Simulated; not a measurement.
**What do other settings change for glassy CaAl2Si2O8 (156 atoms)?**

Density of this cell: 2.71 g/cm³. The cell holds 156 atoms: 24 Al, 12 Ca, 96 O and 24 Si. Its edges and angles: a = 12.697 Å, b = 12.697 Å, c = 12.697 Å, α = 90.0°, β = 90.0°, γ = 90.0°. 156 atoms (24 Al, 12 Ca, 96 O, 24 Si) placed at random at 2.71 g/cm³, melted at 4500 K for 20 ps at fixed volume with the Morse and Coulomb pair potential with partial charges (Pedone, Malavasi, Menziani, Cormack and Segre, J. Phys. Chem. B 110, 11780 (2006)). Quenched from 4500 K to 300 K at 20 K/ps and fixed volume, held 5 ps. The starting density is a measured one.

Geometry: as built.

Reference run: Kohn-Sham DFT, PBE, PAW (set soft_2), plane waves, cutoff 420 eV, Γ point, fixed occupations.

```
r.m.s. force component                           : 1.3 eV/Å
pressure                                         : 5.069 GPa
gap (highest filled to lowest empty level) : 3.041 eV
SCF cycles                                       : 9
time                                             : 37 s on 8 threads of Arm Neoverse V1, shared host
```

**Question.** The same geometry is run again with each of these changes. How far do the results move, and how long does each run take?
- cutoff 200 eV
- support functions low
- k-mesh 2×2×2
- accuracy high
- functional r2SCAN (500 eV)
- functional LDA
- own harder PAW set (930 eV)
- support functions medium
- basis.ecutwfc = "33.1 Ry", crystal.symmetry.detect = false, scf.mixing.algorithm = "anderson" and scf.mixing.beta = 0.5

Each row is set against the plane-wave reference (Kohn-Sham DFT, PBE, PAW (set soft_2), plane waves; r.m.s. force component 1.30 eV/Å). Energies are set beside the reference only for runs with its functional, potentials and electron count. The program adds a Pulay correction for the finite basis to its stress, so pressure follows the cutoff otherwise than in a code without one. Times are for 8 threads of Arm Neoverse V1, shared host. The reference's time includes ELF and grids, which some other runs skip.

```
                                                                                                                    run  Δ force, r.m.s. (meV/Å)  share of r.m.s. force (%)  Δ energy (meV/atom)  Δ pressure (GPa)  Δ gap (eV)  cycles     time  host memory (GiB)
                                                                                                              reference                        -                          -                    -                 -           -       9     37 s                3.3
                                                                                                          cutoff 200 eV                      406                       31.3                 4203              4.39      -0.307      11     17 s                1.4
                                                                                                  support functions low                    0.855                     0.0658                -4.52            0.0064      1.0e-4      13  1.9 min                4.6
                                                                                                           k-mesh 2×2×2                     1.05                     0.0808               -0.110            0.0026      0.0019       9  6.5 min                 12
                                                                                                          accuracy high                    0.017                     0.0013                    0                 0           0      12     42 s                3.5
                                                                                             functional r2SCAN (500 eV)                      131                       10.1                    -             -4.51       0.537      10     69 s                6.3
                                                                                                         functional LDA                      153                       11.8                    -             -7.41      -0.154      10     35 s                3.1
                                                                                            own harder PAW set (930 eV)                     8.10                      0.623                    -           -0.0305      0.0148      14  2.8 min                 11
                                                                                               support functions medium                     0.79                     0.0608                -4.53            0.0066           0      14  2.1 min                4.6
basis.ecutwfc = "33.1 Ry", crystal.symmetry.detect = false, scf.mixing.algorithm = "anderson" and scf.mixing.beta = 0.5                    0.463                     0.0356                    -            0.0076      5.0e-4      10     38 s                3.5
```

Among the changes of functional, dispersion, potentials or spin set against this reference, functional LDA moves the forces most, by 153 meV/Å r.m.s. (12 %). Among numerical settings the force difference runs from 0.017 meV/Å (accuracy high) to 406 meV/Å (cutoff 200 eV). At 156 atoms the fastest of the runs at a preset level, support functions low, takes roughly 3.1 times the time of plane waves (whose run also made extra analyses, so the like-for-like ratio is larger), in 13 SCF cycles against 9. Differences between support functions and plane waves include what basis error the plane-wave run still has. 

[Logs are printed without paths, hosts, clocks, repeated set-up lines and the standing remarks that a program may print on its own settings, such as how far it seeks lower states.]

[Hosts, paths, dates, database ids (printed as entryN), source tags and the programs' standing remarks are cut or masked in the printed files.]
